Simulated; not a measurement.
# Simulated XPS, UPS and emission spectra of CsSnBr3

What would valence photoemission of CsSnBr3 look like, and what sets its shape?

Main program and level: unnamed code; DFT, PBE, plane-wave PAW, default files, scalar-relativistic, in the first sound run; inputs show where later runs differ.

This is a report of a sequence of runs, with most program output left out.

### 1. Set-up

It takes space group Pm-3m (No. 221, cubic). Conventional cell: a = 5.839 Å, b = 5.839 Å, c = 5.839 Å, α = 90.00°, β = 90.00°, γ = 90.00°. Cs has 12 Br at 4.13 Å nearest. Sn has 6 Br at 2.92 Å nearest. Nearest to Br lie 2 Sn at 2.92 Å and 4 Cs at 4.13 Å. Farther neighbours and most contacts between anions are not listed.

### 2. Self-consistent run, DOS and bands

The base run gives the projected DOS, from which the spectra are built. The DOS is taken on a denser mesh than the density.

Input file input.yaml:

```yaml
crystal:
  lattice:
    - [5.83900561, 0.0, 0.0]
    - [0.0, 5.83900561, 0.0]
    - [0.0, 0.0, 5.83900561]
  atoms:
    - { symbol: Cs, position: [0.0, 0.0, 0.0] }
    - { symbol: Sn, position: [0.5, 0.5, 0.5] }
    - { symbol: Br, position: [0.0, 0.5, 0.5] }
    - { symbol: Br, position: [0.5, 0.5, 0.0] }
    - { symbol: Br, position: [0.5, 0.0, 0.5] }
kpoints:
  mp_grid: { grid: [4, 4, 4] }
  band_path:
    path:
      - [[0.0, 0.0, 0.0], [0.0, 0.5, 0.0], [0.5, 0.5, 0.0], [0.0, 0.0, 0.0], [0.5, 0.5, 0.5], [0.0, 0.5, 0.0]]
      - [[0.5, 0.5, 0.5], [0.5, 0.5, 0.0]]
    npoints: 15
scf:
  occupations: { method: fermi_dirac, width: 0.02 }
  n_extra_bands: 14
hamiltonian:
  xc: pbe
  pseudopotentials: { kind: paw }
output:
  forces: true
  stress: true
  dos:
    projected: true
    de: 0.05
    e_range: [-36, 12]
    nscf_kmesh: { grid: [8, 8, 8] }
  fatbands: true
  write_density: true
  write_potential: true
  elf: true
  volumetric_format: npy
```

The run is started by

```console
> dft run input.yaml --threads 2 --pin off --max-ram 4096MiB --backend cpu --events-out ev --progress --plain --runs-dir out
```

It took 19 s on 2 threads of Arm Neoverse V2, shared host; peak memory 0.61 GiB; 37 s of CPU time.

This step gave:

| Quantity | Value |
| --- | --- |
| free energy | -20050.6756 eV |
| Fermi energy | 4.780 eV |
| gap by band count | 0.4967 eV |
| symmetry operations | 48 |
| pressure | 0.7676 GPa |
| zero of energy | Fermi level |
| share of occupied states in no projected shell | 0.003 of the occupied states in the window |
| DOS at the Fermi level | 0 states/eV/cell |
| gap on the path | 0.497 eV |

Electronic bands along the path, in eV, zero at the Fermi level; v1 is the highest filled band, c1 the lowest empty one:

```csv
point,v4,v3,v2,v1,c1,c2,c3,c4
Γ,-3.24,-3.11,-3.11,-3.11,2.01,3.05,3.05,3.70
0.47 of the way,-3.30,-3.17,-3.17,-3.03,2.52,3.13,3.40,3.45
X,-3.37,-3.22,-3.22,-2.23,1.24,3.44,4.08,4.09
0.53 of the way,-3.37,-3.28,-2.95,-1.91,0.99,2.40,3.81,3.96
M,-3.49,-3.49,-2.75,-1.21,0.79,0.79,3.69,4.16
0.47 of the way,-3.30,-3.24,-2.98,-2.71,2.43,2.60,3.25,3.83
Γ,-3.24,-3.11,-3.11,-3.11,2.01,3.05,3.05,3.70
0.47 of the way,-3.04,-3.04,-3.03,-2.80,2.57,2.57,2.75,3.43
R,-2.74,-2.74,-2.74,-0.24,0.26,0.26,0.26,3.49
0.47 of the way,-3.06,-3.01,-2.90,-1.70,0.72,2.00,2.30,3.81
X,-3.37,-3.22,-3.22,-2.23,1.24,3.44,4.08,4.09
jump to R,-2.74,-2.74,-2.74,-0.24,0.26,0.26,0.26,3.49
0.47 of the way,-2.99,-2.99,-2.75,-1.00,0.50,0.50,2.01,3.88
M,-3.49,-3.49,-2.75,-1.21,0.79,0.79,3.69,4.16
```

Of the projections kept (Cs s, Cs p, Sn s, Sn p, Br s, Br p, not projected), the largest for each band there; the rest of the weight can lie on other orbitals:

```csv
point,v4,v3,v2,v1,c1,c2,c3,c4
Γ,Br p 1.00,Br p 0.99,Br p 0.99,Br p 0.99,Cs s 0.80,not projected 1.00,not projected 1.00,not projected 1.00
X,Br p 0.99,Br p 0.99,Br p 0.99,Br p 0.73,Sn p 0.80,Cs s 0.72,not projected 1.00,not projected 0.99
M,Br p 0.99,Br p 0.99,Br p 1.00,Br p 0.65,Sn p 0.77,Sn p 0.77,Sn p 0.65,not projected 1.00
Γ,Br p 1.00,Br p 0.99,Br p 0.99,Br p 0.99,Cs s 0.80,not projected 1.00,not projected 1.00,not projected 1.00
R,Br p 1.00,Br p 1.00,Br p 1.00,Br p 0.60,Sn p 0.86,Sn p 0.86,Sn p 0.86,Cs s 0.82
X,Br p 0.99,Br p 0.99,Br p 0.99,Br p 0.73,Sn p 0.80,Cs s 0.72,not projected 1.00,not projected 0.99
```

The DOS has structure finer than the step of the table below, so its rows give means over 1 eV, whole bins alone (the curve runs from -24.0 to 6.53 eV). Peaks (eV: height): total -22.5: 120, -15.5: 23.7, -9.3: 59.0, -3.2: 18.0; Br 4p -4.1: 8.64, -3.2: 17.6; Cs 5p -9.3: 58.4; Sn 5s -15.7: 0.435, -8.3: 1.15, -2.2: 0.379; Sn 5p -15.5: 1.99, 1.2: 1.65, 3.6: 1.63, 3.8: 1.79.

* holds the states left over by the projection beside any projected weight of its own. The DOS by E, zero at the Fermi level; means over each step; 7 of 10 lines; values in states/eV/cell:

```csv
E (eV),total,Br 4p,Cs 5p,Sn 5s,Sn 5p,Br 4s,Cs 6p*
-23,4.50,0.00457,0,2.3e-5,0.00107,0.00285,0
-22,7.5,0.00762,0,3.8e-5,0.00179,0.00475,0
-21,0,0,0,0,0,0,0
-20,0,0,0,0,0,0,0
-19,0,0,0,0,0,0,0
-18,0,0,0,0,0,0,0
-17,0,0,0,0,0,0,0
-16,2.80,0.00669,0.00200,0.0841,0.151,2.47,0
-15,3.20,0.00107,6.0e-4,0.00507,0.177,2.99,0
-14,0,0,0,0,0,0,0
-13,0,0,0,0,0,0,0
-12,0,0,0,0,0,0,0
-11,0,0,0,0,0,0,0
-10,0,0,0,0,0,0,0
-9,6.32,0.161,5.94,0.195,0.0108,0.0116,0.00122
-8,1.47,0.457,1.5e-4,0.917,0.0277,0.0586,0.00468
-7,0.211,0.0464,0,0.143,0.00710,0.0126,0.00103
-6,0.0163,0.0113,0,3.6e-5,0.00480,0,1.6e-4
-5,2.92,2.09,0,0.0330,0.743,0.0244,0.0201
-4,5.68,5.10,0,0.0555,0.271,0.0505,0.0697
-3,7.97,7.71,0,0.0942,0.0791,0.0107,0.0645
-2,1.16,0.704,0,0.302,0.116,0.0195,0.0157
-1,0.249,0.130,0,0.0749,0.0343,0.00563,0.00379
0,0.0610,0.00249,0,4.8e-4,0.0497,0.00614,0.00221
1,1.57,0.178,0,0.0136,1.19,0.125,0.0700
2,1.50,0.270,0,0.0310,0.908,0.0896,0.0820
3,2.37,0.369,0,0.0235,0.901,0.0721,0.555
4,7.09,0.463,0,0.0105,0.902,0.0219,4.90
5,5.78,0.121,0,0.00243,0.180,0.00479,5.30
6,4.27,0.0459,0,0.00239,0.0621,0.00432,4.07
```

Sums over each group's atoms; a table of it gives point samples, which can step over narrow peaks. DOS of the group against E, zero at the Fermi level; 7 of 8 lines; values in states/eV:

```csv
E (eV),Br3: Br 4p,Cs1: Cs 5p,Sn2: Sn 5s,Sn2: Sn 5p,Br3: Br 4s,Cs1: Cs 6s,Sn2: Sn 4d
-18,0,0,0,0,0,0,0
-16,8.3e-5,0,0.00645,4.0e-4,0.0816,0.0164,0
-14,0,0,0,0,0,0,0
-12,0,0,0,0,0,0,0
-10,0,0,0,0,0,0,0
-8,0.493,4.8e-4,0.996,0.0322,0.0659,1.7e-4,4.9e-4
-6,0,0,0,0,0,0,0
-4,5.36,0,0.0526,0.316,0.0734,0.244,0.00478
-2,0.745,0,0.329,0.126,0.0218,0.00348,9.9e-4
0,0,0,0,0,0,0,0
2,0.242,0,0.0269,0.820,0.0732,0.0549,2.9e-4
4,0.547,0,0.00826,1.08,0.0194,0.747,2.7e-4
6,0.0476,0,0.00200,0.0700,0.00411,0.0723,0
```

Simulated valence spectra by photon energy, shown to 13 eV, since a deeper line would dwarf them at some energies; the 100 % can be that line's tail at the edge; this run's widths, added to any smearing of the DOS itself: Gaussian 0.15 eV, Lorentzian 0.05 eV. The intensity by binding energy, zero at the Fermi level; values in % of the maximum within 13 eV:

```csv
binding energy (eV),21.2 eV,100 eV,1486.7 eV,5950 eV,9251.7 eV
-1.0,0.0478,0.0496,0.0237,0.0143,0.0131
-0.5,0.0623,0.0619,0.0301,0.0182,0.0167
0.0,0.0860,0.0829,0.0409,0.0249,0.0231
0.5,0.185,0.208,0.0939,0.0657,0.0658
1.0,0.788,1.08,0.447,0.356,0.377
1.5,3.35,4.52,1.86,1.47,1.56
2.0,5.78,7.02,3.02,2.27,2.35
2.5,6.80,6.52,3.14,2.08,2.04
3.0,67.3,40.4,25.4,12.6,10.0
3.5,61.7,36.7,23.2,11.3,8.96
4.0,44.1,28.9,17.3,9.00,7.45
4.5,14.3,10.3,5.97,3.37,2.92
5.0,16.3,10.8,6.74,3.78,3.21
5.5,5.10,3.18,2.10,1.15,0.963
6.0,0.303,0.276,0.153,0.0969,0.0890
6.5,0.157,0.263,0.118,0.0939,0.0969
7.0,0.302,1.72,0.493,0.563,0.674
7.5,-,6.25,1.77,2.01,2.41
8.0,-,12.9,3.79,4.16,4.97
8.5,-,9.77,3.12,3.30,3.88
9.0,-,4.07,3.18,3.19,3.26
9.5,-,10.5,10.4,10.4,10.4
10.0,-,0.484,0.399,0.394,0.397
10.5,-,0.231,0.150,0.145,0.147
11.0,-,0.172,0.0875,0.0828,0.0852
11.5,-,0.158,0.0643,0.0601,0.0629
12.0,-,0.165,0.0552,0.0517,0.0553
12.5,-,0.188,0.0538,0.0515,0.0563
```

Maxima picked by a test of local sharpness, so broad peaks and shoulders can be missing; peaks within 0.45 eV of a curve's cut are left out. Valence peaks, by row:

```csv
photon energy (eV),binding energy (eV),height (% of the maximum within 13 eV),main shell,its share (%)
21.2,5.2,24.21,Br 4p,92.35
21.2,4.05,49.37,Br 4p,98.68
21.2,3.2,100,Br 4p,99.81
21.2,2.25,7.184,Br 4p,97.5
100,22.45,2839,Sn 4d,95.5
100,15.45,316.7,Br 4s,98.96
100,9.3,100,Cs 5p,98.25
100,8.25,14.22,Sn 5s,72.12
100,5.2,15.27,Br 4p,85.25
100,4.05,32.79,Br 4p,86.47
100,3.2,59.33,Br 4p,97.9
100,2.2,8.093,Br 4p,49.91
1487,22.45,492.4,Sn 4d,93.35
1487,15.45,64.32,Br 4s,97.52
1487,9.3,100,Cs 5p,99.25
1487,8.25,4.285,Sn 5s,53.22
1487,5.2,9.925,Br 4p,83.95
1487,4.05,19.44,Br 4p,93.38
1487,3.2,37.56,Br 4p,98.99
5950,22.45,154.9,Sn 4d,68.07
5950,15.45,80.11,Br 4s,98.36
5950,9.3,100,Cs 5p,99.48
5950,8.25,4.624,Sn 5s,72.65
5950,5.2,5.48,Br 4p,73.52
5950,4.05,10.21,Br 4p,85.96
5950,3.2,18.4,Br 4p,97.7
9252,22.5,131,Cs 5s,61.33
9252,15.45,95.29,Br 4s,98.65
9252,9.3,100,Cs 5p,99.5
9252,8.25,5.49,Sn 5s,78.79
9252,5.2,4.585,Br 4p,68.83
9252,4.05,8.511,Br 4p,80.77
9252,3.2,14.57,Br 4p,96.67
```

Shapes are the site's partial DOS without matrix elements, which overweights lines from ligand s bands. The intensity by emission energy less the core level's binding energy, zero at the Fermi level; read off at these points; values in % of the unpolarised maximum:

```csv
emission energy less the core level's binding energy (eV),Br K-beta valence,Br L3-N1
-23.5,0.606,0.642
-23.0,0.656,0.776
-22.5,0.699,0.921
-22.0,0.725,1.01
-21.5,0.742,1.11
-21.0,0.763,1.29
-20.5,0.795,1.54
-20.0,0.835,1.90
-19.5,0.884,2.40
-19.0,0.941,3.14
-18.5,1.01,4.29
-18.0,1.08,6.21
-17.5,1.17,9.78
-17.0,1.27,17.5
-16.5,1.38,36.5
-16.0,1.51,74.2
-15.5,1.64,99.7
-15.0,1.78,72.7
-14.5,1.95,35.4
-14.0,2.14,17.0
-13.5,2.37,9.59
-13.0,2.66,6.12
-12.5,3.00,4.26
-12.0,3.44,3.14
-11.5,3.98,2.43
-11.0,4.69,1.96
-10.5,5.64,1.65
-10.0,6.92,1.47
-9.5,8.62,1.44
-9.0,10.7,1.54
-8.5,12.9,1.78
-8.0,15.1,1.92
-7.5,17.5,1.69
-7.0,20.8,1.26
-6.5,26.3,0.949
-6.0,34.9,0.853
-5.5,47.0,0.974
-5.0,61.7,1.26
-4.5,77.9,1.53
-4.0,92.7,1.53
-3.5,99.9,1.21
-3.0,93.9,0.943
-2.5,76.9,0.839
-2.0,57.5,0.787
-1.5,41.4,0.666
-1.0,29.8,0.492
-0.5,21.7,0.349
0.0,16.3,0.266
0.5,12.6,0.221
1.0,9.94,0.193
```

Sums over each group's atoms; left-over states aren't shared out by site. Site centres, by row:

```csv
group,element,shell,occupied states,centre of occupied part (eV),centre up to the window's top (eV)
Cs1,Cs,5s,1.993,-22.5,-22.5
Cs1,Cs,6s,0.256,-8.7,2.051
Cs1,Cs,5p,5.943,-9.303,-9.303
Sn2,Sn,5s,1.905,-6.753,-6.361
Sn2,Sn,5p,1.624,-6.732,-0.06783
Sn2,Sn,4d,9.999,-22.43,-22.43
Br3,Br,4s,5.663,-15.18,-14.24
Br3,Br,4p,16.43,-3.778,-3.218
```

Window up to 6.5 eV. Shell moments, by row:

```csv
element,shell,occupied states an atom,centre of occupied part (eV),rms width of occupied part (eV),centre up to the window's top (eV),rms width up to the window's top (eV)
Cs,5s,1.993,-22.5,0.001818,-22.5,0.001818
Cs,6s,0.256,-8.7,5.757,2.051,4.833
Cs,5p,5.943,-9.303,0.1326,-9.303,0.1326
Cs,6p*,0.181,-3.694,1.206,4.841,1.34
Sn,5s,1.905,-6.753,3.282,-6.361,3.725
Sn,5p,1.624,-6.732,4.627,-0.06783,4.932
Sn,4d,9.999,-22.43,0.5815,-22.43,0.6381
Br,4s,1.888,-15.18,1.89,-14.24,4.318
Br,4p,5.477,-3.778,1.322,-3.218,2.298
```

Shapes are the site's partial DOS without matrix elements, which overweights lines from ligand s bands. Emission peaks, by row:

```csv
line,energy (eV),height (%)
Br K-beta valence,-3.45,100
Br L3-N1,-15.5,100
```

Valence density in the ac plane at fractional y = 0.500, with atoms of Sn and Br within 0.2 Å of it. It is the smooth field of the valence electrons, not physical close to the nuclei.

Values in e/Å³, 16 rows by 16 columns, each cell a mean:
```
 0  0  0  0  0  1  1  1  1  1  1  0  0  0  0  0
 0  0  0  0  0  0  1  1  1  1  1  0  0  0  0  0
 0  0  0  0  0  0  0  1  1  0  0  0  0  0  0  0
 0  0  0  0  0  0  0  0  0  0  0  0  0  0  0  0
 0  0  0  0  0  0  0  0  0  0  0  0  0  0  0  0
 1  1  0  0  0  0  0  1  1  1  0  0  0  0  1  1
 1  1  1  0  0  0  1  5  6  3  1  0  0  0  1  1
 0  1  1  0  0  1  3 10 14  6  1  0  0  1  1  1
 1  1  1  0  0  0  2  8 10  5  1  0  0  1  1  1
 1  1  1  0  0  0  1  2  3  1  0  0  0  0  1  1
 1  0  0  0  0  0  0  0  1  0  0  0  0  0  0  1
 0  0  0  0  0  0  0  0  0  0  0  0  0  0  0  0
 0  0  0  0  0  0  0  0  0  0  0  0  0  0  0  0
 0  0  0  0  0  0  1  1  1  1  0  0  0  0  0  0
 0  0  0  0  0  0  1  1  1  1  1  0  0  0  0  0
 0  0  0  0  0  1  1  1  0  1  1  0  0  0  0  0
```
Columns run along a (5.8 Å), rows up along c (5.8 Å). Atoms in or near the plane, at fractional coordinates: Sn at (0.50, 0.50), Br at (0.00, 0.50), Br at (0.50, 0.00).

Electrostatic potential energy in the ac plane at fractional y = 0.500, with atoms of Sn and Br within 0.2 Å of it. With pseudopotentials it is smooth inside the atoms' cores, unlike the true potential.

Values in eV, 16 rows by 16 columns, each cell a mean:
```
  8   8   8   8   7  -1 -36 -67 -69 -57 -16   4   8   8   8   8
  8   8   8   8   7   4 -10 -36 -44 -25  -1   6   8   8   8   8
  8   8   8   8   8   6   3  -2  -4   0   5   7   8   8   8   8
  8   8   8   8   8   7   5   3   3   4   6   7   8   8   8   8
  4   5   7   7   7   5   2  -2  -3   0   3   6   7   7   6   4
-21  -9   2   6   5   1  -8 -13 -13 -12  -4   3   6   5  -1 -16
-63 -45  -9   3   3  -6 -13   1   4  -6 -12   0   4   0 -25 -57
-69 -63 -22   1   2  -9  -7   8   8   4 -13  -3   3  -4 -44 -69
-69 -57 -17   2   2  -8 -10   8   8   1 -13  -2   3  -2 -36 -67
-43 -24  -2   5   4  -2 -13 -10  -7 -13  -8   2   5   3 -10 -36
 -3   1   5   7   6   3  -2  -8  -9  -6   1   5   7   6   4  -1
  7   7   8   8   7   6   4   2   2   3   5   7   8   8   7   7
  8   8   8   8   8   7   5   2   1   3   6   7   8   8   8   8
  8   8   8   8   8   5  -2 -17 -22  -9   2   7   8   8   8   8
  8   8   8   8   7   1 -24 -57 -63 -45  -9   5   8   8   8   8
  8   8   8   8   7  -3 -43 -69 -69 -63 -21   4   8   8   8   8
```
Columns run along a (5.8 Å; values clipped at the 3rd and 97th percentile), rows up along c (5.8 Å). Atoms in or near the plane, at fractional coordinates: Sn at (0.50, 0.50), Br at (0.00, 0.50), Br at (0.50, 0.00).

ELF in the ac plane at fractional y = 0.500, with atoms of Sn and Br within 0.2 Å of it. It is the smooth field of the valence electrons, not physical close to the nuclei.

Values, 16 rows by 16 columns, each cell a mean:
```
0.00 0.01 0.07 0.38 0.72 0.86 0.79 0.21 0.07 0.51 0.87 0.81 0.58 0.20 0.02 0.00
0.03 0.02 0.03 0.18 0.54 0.78 0.85 0.75 0.67 0.82 0.83 0.69 0.36 0.07 0.02 0.02
0.25 0.14 0.04 0.05 0.22 0.50 0.68 0.76 0.77 0.73 0.62 0.38 0.12 0.03 0.07 0.20
0.63 0.50 0.23 0.06 0.07 0.18 0.32 0.41 0.43 0.37 0.26 0.12 0.05 0.12 0.36 0.58
0.83 0.77 0.57 0.22 0.09 0.16 0.24 0.28 0.29 0.27 0.21 0.11 0.12 0.38 0.69 0.81
0.86 0.86 0.76 0.44 0.19 0.26 0.33 0.33 0.31 0.34 0.31 0.21 0.26 0.62 0.83 0.87
0.37 0.68 0.82 0.57 0.28 0.31 0.32 0.14 0.09 0.22 0.34 0.27 0.37 0.73 0.82 0.51
0.01 0.31 0.80 0.63 0.31 0.31 0.23 0.02 0.00 0.09 0.31 0.29 0.43 0.77 0.67 0.07
0.09 0.48 0.82 0.61 0.30 0.31 0.27 0.05 0.02 0.14 0.33 0.28 0.41 0.76 0.75 0.21
0.73 0.84 0.80 0.51 0.24 0.29 0.35 0.27 0.23 0.32 0.33 0.24 0.32 0.68 0.85 0.79
0.87 0.83 0.68 0.33 0.13 0.20 0.29 0.31 0.31 0.31 0.26 0.16 0.18 0.50 0.78 0.86
0.75 0.66 0.39 0.12 0.06 0.13 0.24 0.30 0.31 0.28 0.19 0.09 0.07 0.22 0.54 0.72
0.43 0.29 0.10 0.04 0.12 0.33 0.51 0.61 0.63 0.57 0.44 0.22 0.06 0.05 0.18 0.38
0.09 0.05 0.02 0.10 0.39 0.68 0.80 0.82 0.80 0.82 0.76 0.57 0.23 0.04 0.03 0.07
0.01 0.01 0.05 0.29 0.66 0.83 0.84 0.48 0.31 0.68 0.86 0.77 0.50 0.14 0.02 0.01
0.00 0.01 0.09 0.43 0.75 0.87 0.73 0.09 0.01 0.37 0.86 0.83 0.63 0.25 0.03 0.00
```
Columns run along a (5.8 Å), rows up along c (5.8 Å). Atoms in or near the plane, at fractional coordinates: Sn at (0.50, 0.50), Br at (0.00, 0.50), Br at (0.50, 0.00).

Recipe: projected DOS times atomic cross section and asymmetry factor (linear light, 10° from the polarisation), occupied states only, Fermi edge at 77 K, a Lorentzian width of 0.05 eV growing by 0 eV per eV of binding energy, and a resolution of 0.15 eV. Curves are cut 10 eV under the photon energy, above any shell that the free atom's threshold puts out of reach, or at the lower edge of the window: 7.2 eV at 21.2 eV, 24 eV at 100 eV, 24 eV at 1486.7 eV, 24 eV at 5950 eV and 24 eV at 9251.7 eV. A star in tables and legends marks shells that hold the states left over by the projection (0.3 % of the filled ones), a stand-in for orbitals that the files don't project on. Matrix elements of the solid and inelastic losses aren't modelled, nor non-dipole terms, which matter above 3 keV.

How the area divides among the shells (%):

```csv
shell,21.2 eV,100 eV,1486.7 eV,5950 eV,9251.7 eV
Cs 5s,0.0,4.0,4.3,11.2,15.0
Cs 5p,0.0,2.5,10.5,18.3,18.6
Sn 5s,0.0,2.1,2.0,5.1,6.7
Sn 5p,1.7,0.2,0.9,1.4,1.4
Sn 4d,0.0,68.5,48.6,19.3,11.7
Br 4s,0.0,14.6,12.2,26.6,32.2
Br 4p,98.3,8.0,21.4,17.9,14.3
```

At this level the gap is 0.50 eV on the path.

[end of part 1 of 3]

[Logs are printed without paths, hosts, clocks, repeated set-up lines and the standing remarks that a program may print on its own settings, such as how far it seeks lower states.]

[Hosts, paths, dates, database ids (printed as entryN), source tags and the programs' standing remarks are cut or masked in the printed files.]

[Maps of the electrostatic potential energy from the program leave out the sawtooth potential of an applied field or a dipole correction, so their vacuum need not be flat; work functions include it.]

[Peak lists hold at most the 14 tallest peaks of each spectrum; further lines can be left out.]
